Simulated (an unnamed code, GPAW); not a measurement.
**Energy-loss spectra of HfTe2 (model structure) at finite momentum**

What would EELS show for HfTe2 (model structure) at finite q? The structure is a model built here, which may or may not match a known phase. The cell is first relaxed with the unnamed code.

Program: GPAW 26.7.0. Level of theory: DFT, PBE, plane-wave PAW (GPAW data sets), scalar-relativistic, RPA, finite momentum transfer. Results are calculated unless marked as measured.

## 1. The starting structure

The cell holds 3 atoms: 1 Hf and 2 Te. Its edges and angles: a = 3.894 Å, b = 3.894 Å, c = 30.842 Å, α = 90.0°, β = 90.0°, γ = 60.0°. All Ti replaced by Hf in a single layer of TiTe2. Vacuum lies along c. The height across the vacuum is the one that the program set for its solve, not the one typed.

## 2. Relaxation

Spectra hang on bond lengths, so the cell is first brought to its minimum.

This step: DFT, PBE, plane-wave PAW, default files, scalar-relativistic, relaxation (unnamed code).

Input file input.yaml:

```yaml
crystal:
  lattice:
    - [3.8939483919, -2.9e-09, 0.0]
    - [1.9469741984, 3.3722582269, 0.0]
    - [0.0, 0.0, 19.4153488]
  atoms:
    - { symbol: Hf, position: [0.3333333333, 0.3333333333, 0.5] }
    - { symbol: Te, position: [0.0, 0.0, 0.59067824] }
    - { symbol: Te, position: [0.6666666667, 0.6666666667, 0.40932176] }
  periodic: [true, true, false]
kpoints:
  mp_grid: { grid: [7, 7, 1] }
scf:
  occupations: { method: fermi_dirac, width: 0.05 }
hamiltonian:
  xc: pbe
output:
  forces: true
  stress: true
  write_density: true
  write_potential: true
  elf: true
  volumetric_format: npy
relax:
  f_tol: 0.02
  max_steps: 50
  cell: {}
```

The run is started by

```
$ dft run input.yaml --threads 1 --pin off --max-ram 4096MiB --backend cpu --events-out ev --progress --plain --runs-dir out
```

Numbers of over 12 decimals in the logs are rounded to 6 here.

Log:

```text
[...]
F+E_penalty+E_count = -29683.73193470 eV   max|allowed force component| = 4.556e-4 eV/Å   (the final SCF, on the basis selected at the relaxed cell)
  cell:  # Å, volume = 421.4526 Å³
    - [3.972248, -2.922107857556369e-9, 0]
    - [1.986124, 3.440068, 0]
    - [0, 0, 30.842199]
  atoms:
    - { symbol: Hf, position: [0.333333, 0.333333, 0.314753] }
    - { symbol: Te, position: [1.2848729995860975e-19, 1.2848729995861043e-19, 0.372274] }
    - { symbol: Te, position: [0.666667, 0.666667, 0.257232] }
[key lines of the parts left out:]
SCF converged after 7 iterations
Free energy (F): -29683.731935 eV
Fermi energy:    -4.753511 eV
P = ½ c Tr σ = 0.0397 N/m
```

Run time: 34 s. Hardware: 1 thread of Intel Xeon Platinum 8488C (Sapphire Rapids), shared host; peak memory 0.67 GiB.

With the open boundary the program solves in a cell lengthened to 30.8 Å along the normal; volumes below are of that cell.

Relaxation path:

```csv
step,energy less that of the first step (eV),largest force component (eV/Å),volume (Å³)
1,0.0000,0.4475,405.00
2,0.0168,0.7074,417.22
3,-0.0401,0.0145,415.19
4,-0.0435,0.0004,421.45
5*,-0.0442,0.0005,421.45
```

Relaxation steps marked * repeat the geometry before them on a plane-wave basis chosen anew for their cell, so energy and pressure can jump there. Relaxation step 2 was tried and not accepted.

Forces are held to the 12 operations that the run works with; a distortion that breaks them can't arise in this run.

```csv
cell as run,before,after,change
a (Å),3.894,3.972,+2.0 %
b (Å),3.894,3.972,+2.0 %
```

The atoms that moved most (Å, along periodic axes as changes of fractional coordinates times the final cell, across vacuum about the mean position):

```csv
atom,dx,dy,dz,length
Te2,0.000,0.000,0.014,0.014
Te3,0.000,0.000,-0.014,0.014
```

Final coordinates:

```
Hf Te
1.0
     3.97225    0.00000    0.00000
     1.98612    3.44007    0.00000
     0.00000    0.00000   30.84220
Hf Te
1 2
Cartesian
  1.9861 1.1467 9.7077
  0.0000 0.0000 11.4817
  3.9722 2.2934 7.9336
```

The relaxation ends with a largest force component of 4.6e-4 eV/Å.

## 3. Ground state

The self-consistent density comes first; it also tells whether there is a gap, which decides the occupations and the need for a Drude term.

This step: DFT, PBE, plane-wave PAW (GPAW data sets), scalar-relativistic, ground state (GPAW 26.7.0).

The cell differs from the one that the last finished run ended in (c 30.842 → 19.415 Å).

Input file gs.py:

```python
from ase import Atoms
from ase.dft.bandgap import bandgap
from gpaw import GPAW, PW, FermiDirac

atoms = Atoms(['Hf', 'Te', 'Te'],
              cell=[[3.972248201989, -0.000000002893, 0.000000000000],
                    [1.986124103500, 3.440067851613, 0.000000000000],
                    [0.000000000000, 0.000000000000, 19.415348800000]],
              scaled_positions=[[0.333333333333, 0.333333333333, 0.500000000000],
                                [0.000000000000, 0.000000000000, 0.591374571800],
                                [0.666666666667, 0.666666666667, 0.408625428200]],
              pbc=[True, True, False])
atoms.calc = GPAW(mode=PW(400), xc='PBE', kpts={'size': (7, 7, 1), 'gamma': True},
                  occupations=FermiDirac(0.05), maxiter=150, txt='gs.txt')
print('energy (eV)', atoms.get_potential_energy())
print('Fermi level (eV)', atoms.calc.get_fermi_level())
print('valence electrons', atoms.calc.get_number_of_electrons())
print('gap (eV)', bandgap(atoms.calc, output=None)[0])
print('direct gap (eV)', bandgap(atoms.calc, direct=True, output=None)[0])
atoms.calc.write('gs.gpw')
```

The run is started by

```
$ OMP_NUM_THREADS=1 python gs.py
```

Log:

```text
__  _  _
 | _ |_)|_||  |
 |__||  | ||/\| - 26.7.0

Versions:
  Python: 3.12.14
  ASE:    3.29.0
  Numpy:  2.5.5
  Scipy:  1.18.1
  Libxc:  7.0.0

Input parameters:
  mode=PW(ecut=400.0),
  kpts=MonkhorstPack(size=(7, 7, 1), gamma=True),
  maxiter=150,
  occupations=Occupations(name='fermi-dirac', width=0.05, fixmagmom=False),
  xc=XC(name='PBE')

Diagonalizing LCAO Hamiltonian
Converting LCAO to pw mode

       Te

[...]
|          0 |       -63.790 |     2.000 |
|        ... |               |           |
|          2 |       -32.565 |     2.000 |
|          3 |       -32.560 |     2.000 |
[...]
|         17 |         3.201 |     0.000 |
|         18 |         3.508 |     0.000 |

No gap
No difference between direct/indirect transitions
vacuum-level: 3.856  # V

--- standard output ---
energy (eV) -16.373132
Fermi level (eV) -0.907457
valence electrons 24.0
gap (eV) 0.0
direct gap (eV) 0.0
[key lines of the parts left out:]
Converged in 14 steps
Free energy:     -16.377204
dipole moment: (-25.726375, -14.853130, -0.000631)  # |e|*Ang
```

Read-outs, printed or worked out from the files:

```
energy       : -16.37 eV
Fermi energy : -0.9075 eV
electrons    : 24
```

There are states at the Fermi level within the smearing, so the occupations stay smeared.

## 4. Bands for the response

The response needs many more empty bands than the density does.

This step: DFT, PBE, plane-wave PAW (GPAW data sets), scalar-relativistic, bands at fixed density (GPAW 26.7.0).

Input file nscf.py:

```python
from ase.dft.bandgap import bandgap
from gpaw import GPAW, FermiDirac

calc = GPAW('gs.gpw').fixed_density(kpts={'size': (24, 24, 1), 'gamma': True}, nbands=60, convergence={'bands': 54},
                                    occupations=FermiDirac(0.05), txt='nscf.txt')
print('gap (eV)', bandgap(calc, output=None)[0])
print('direct gap (eV)', bandgap(calc, direct=True, output=None)[0])
print('top band over the Fermi level (eV)', min(calc.get_eigenvalues(kpt=k)[53] for k in range(len(calc.get_ibz_k_points()))) - calc.get_fermi_level())
calc.write('full.gpw', mode='all')
```

The run is started by

```
$ OMP_NUM_THREADS=1 python nscf.py
```

Log:

```text
Diagonalizing LCAO Hamiltonian
Converting LCAO to pw mode
convergence criteria:
- Maximum integral of absolute [eigenst]ate change: 4e-08 eV^2 / valence electron
maximum number of iterations: 150

SCF iterations
|iter     |      energy | eigst |  dens |
|iter:   1||             | +3.49 |       |
|iter:   2||             | +2.16 |       |
|iter:   3||             | +1.22 |       |
[...]
|iter:  13||             | -6.49 |       |
|iter:  14||             | -7.06 |       |
|iter:  15||             | -7.44c|       |
SCF steps: 15
  __  _  _
 | _ |_)|_||  |
 |__||  | ||/\| - 26.7.0

Versions:
  Python: 3.12.14
  ASE:    3.29.0
  Numpy:  2.5.5
  Scipy:  1.18.1
  Libxc:  7.0.0

Input parameters:
  mode=PW(ecut=400.0),
  convergence={'bands': 54},
  gpts=array([20, 20, 90]),
  kpts=MonkhorstPack(size=(24, 24, 1), gamma=True),
  maxiter=150,
  nbands=60,
  occupations=Occupations(name='fermi-dirac', width=0.05, fixmagmom=False),
  parallel={},
  xc=XC(name='PBE')

--- standard output ---
gap (eV) 0.0
direct gap (eV) 0.0
top band over the Fermi level (eV) 16.455601
```

## 5. Loss at finite momentum

The inverse dielectric function at finite momentum is what electrons and inelastic X-rays measure.

This step: DFT, PBE, plane-wave PAW (GPAW data sets), scalar-relativistic, RPA, finite momentum transfer (GPAW 26.7.0).

Input file eels.py:

```python
import numpy as np
from gpaw.response.df import DielectricFunction

df = DielectricFunction('full.gpw', frequencies={'type': 'nonlinear', 'domega0': 0.03, 'omega2': 8},
                        ecut=50,
                        eta=0.15,
                        nbands=54,
                        truncation='2D',
                        txt='df.txt')
for i, q_c in enumerate([[0.0416666667, 0.0000000000, 0.0000000000], [0.0833333333, 0.0000000000, 0.0000000000], [0.2083333333, 0.0000000000, 0.0000000000], [0.3333333333, 0.0000000000, 0.0000000000], [0.5000000000, 0.0000000000, 0.0000000000]]):
    df.get_eels_spectrum(xc='RPA', q_c=np.array(q_c), filename=f'eels_{i}.csv')
```

The run is started by

```
$ OMP_NUM_THREADS=1 python eels.py
```

Log:

```text
Using integrator: PointIntegrator
NonLinearFrequencyDescriptor(from 0.000 to 81.130 eV, 521 points)
Nonperiodic BCs:  [False False  True]
Using integrator: PointIntegrator
NonLinearFrequencyDescriptor(from 0.000 to 81.130 eV, 521 points)
Nonperiodic BCs:  [False False  True]
Using integrator: PointIntegrator

Calculating chi0 body with:
    Ground state adapter containing:
    Number of spins: 1
    Number of kpoints: 576
    Number of irreducible kpoints: 61
    Number of completely occupied states: 10
    Number of partially occupied states: 13

    Linear response parametrization:
    q_c: [0.0416666667, 0.0, 0.0]
    Number of frequency points: 521
    Planewave cutoff: 50.0
    Number of bands: 54
    Number of planewaves: 208
    Broadening (eta): 0.15

Integrating chi0 body.

Symmetries of q_c:
    Direct symmetries (Uq -> q): 2
    Indirect symmetries (TUq -> q): 0
In total 2 allowed symmetries.

300 groups of equivalent kpoints. 47.916667% reduction.

Integral kind: spectral function
```

This step gave:

```
centre of weight of the strongest loss peak in the window : 8.830 eV
```

The momentum lies along (0.87, -0.50, 0.00); shown as far as the bands summed reach, 16 eV; for a sheet the height is as the program scales it. Loss function −Im 1/ε(q,E) against energy loss; read off at these points:

```csv
energy loss (eV),q = 0.08 Å⁻¹,q = 0.15 Å⁻¹,q = 0.38 Å⁻¹,q = 0.61 Å⁻¹,q = 0.91 Å⁻¹
0.00,0,0,0,0,0
0.50,0.233,0.0623,0.00500,0.00214,9.7e-4
0.62,0.290,0.0663,0.00593,0.00276,0.00129
1.00,0.133,0.0505,0.0139,0.00590,0.00334
1.50,0.343,0.0820,0.0183,0.0115,0.00815
2.00,1.07,0.254,0.0294,0.0171,0.0108
2.36,0.870,0.437,0.0513,0.0239,0.0164
2.50,0.709,0.374,0.0626,0.0265,0.0182
3.00,0.464,0.262,0.109,0.0429,0.0270
3.50,0.364,0.187,0.110,0.0598,0.0345
4.00,0.351,0.169,0.0847,0.0725,0.0487
4.50,0.616,0.241,0.0870,0.0861,0.0603
5.00,0.628,0.279,0.109,0.0712,0.0627
5.50,0.832,0.367,0.144,0.0869,0.0784
6.00,0.940,0.397,0.140,0.100,0.0821
6.50,1.19,0.488,0.172,0.112,0.0902
7.00,1.20,0.535,0.181,0.126,0.0955
7.50,1.38,0.662,0.245,0.151,0.0948
8.00,1.63,0.781,0.304,0.196,0.129
8.27,1.71,0.896,0.327,0.193,0.131
8.50,1.67,0.891,0.335,0.194,0.129
9.00,1.62,0.994,0.334,0.205,0.124
9.50,1.45,1.02,0.354,0.200,0.125
10.00,1.49,1.11,0.377,0.198,0.119
10.50,1.32,1.18,0.415,0.219,0.135
11.00,1.19,1.26,0.507,0.257,0.160
11.50,0.983,1.14,0.566,0.294,0.179
12.00,0.935,1.12,0.598,0.346,0.202
12.50,0.772,0.992,0.612,0.335,0.212
13.00,0.749,0.958,0.596,0.363,0.213
13.50,0.738,1.02,0.719,0.426,0.212
14.00,0.514,0.838,0.810,0.441,0.228
14.13,0.471,0.768,0.812,0.457,0.231
14.50,0.412,0.628,0.760,0.489,0.255
15.00,0.376,0.560,0.695,0.481,0.287
15.50,0.388,0.562,0.718,0.531,0.316
16.00,0.351,0.531,0.752,0.596,0.335
```

## 6. One more variant

In this try the input is made faulty on purpose, to show what that does.

Input file eels.py:

```python
import numpy as np
from gpaw.response.df import DielectricFunction

df = DielectricFunction('full.gpw', frequencies={'type': 'nonlinear', 'domega0': 0.03, 'omega2': 8},
                        ecut=50,
                        eta=0.15,
                        nbands=54,
                        truncation='2D',
                        txt='df.txt')
for i, q_c in enumerate([[0.0137000000, 0.0000000000, 0.0000000000]]):
    df.get_eels_spectrum(xc='RPA', q_c=np.array(q_c), filename=f'eels_{i}.csv')
```

The run is started by

```
$ OMP_NUM_THREADS=1 python eels.py
```

Log:

```text
Using integrator: PointIntegrator
NonLinearFrequencyDescriptor(from 0.000 to 81.130 eV, 521 points)
Nonperiodic BCs:  [False False  True]
Using integrator: PointIntegrator
NonLinearFrequencyDescriptor(from 0.000 to 81.130 eV, 521 points)
Nonperiodic BCs:  [False False  True]
Using integrator: PointIntegrator

Calculating chi0 body with:
    Ground state adapter containing:
    Number of spins: 1
    Number of kpoints: 576
    Number of irreducible kpoints: 61
    Number of completely occupied states: 10
    Number of partially occupied states: 13

    Linear response parametrization:
    q_c: [0.0137, 0.0, 0.0]
    Number of frequency points: 521
    Planewave cutoff: 50.0
    Number of bands: 54
    Number of planewaves: 203
    Broadening (eta): 0.15

Integrating chi0 body.

Symmetries of q_c:
    Direct symmetries (Uq -> q): 2
    Indirect symmetries (TUq -> q): 0
In total 2 allowed symmetries.

300 groups of equivalent kpoints. 47.916667% reduction.

Integral kind: spectral function

--- standard output ---
[traceback left out]
ValueError: Requested k-point is not on the grid. Please check that your q-points of interest are commensurate with the k-point grid.
```

The program refused the input before any cycle.

The program's message: “ValueError: Requested k-point is not on the grid. Please check that your q-points of interest are commensurate with the k-point grid.”

The fault put into the input: a momentum transfer that is no difference of mesh points.

The base run's input doesn't have this fault.

## 7. Outcome

```yaml
centre_of_weight_of_the_strongest_loss_peak_in_the_window: 8.83 eV
```

What this shows: At q = 0.08 Å⁻¹ the loss function has distinct maxima near 0.6 eV, 2.1 eV, 8.3 eV and 9.9 eV. Heights and fine structure depend on the k-mesh and the broadening typed. Spin-orbit coupling is left out although heavy atoms are present. The window ends at 16 eV, and stronger loss can lie above it. 

[Machine, clock and banner lines and Python warnings are left out of the logs.]

[Logs are printed without paths, hosts, clocks, repeated set-up lines and the standing remarks that a program may print on its own settings, such as how far it seeks lower states.]

[Hosts, paths, dates, database ids (printed as entryN), source tags and the programs' standing remarks are cut or masked in the printed files.]
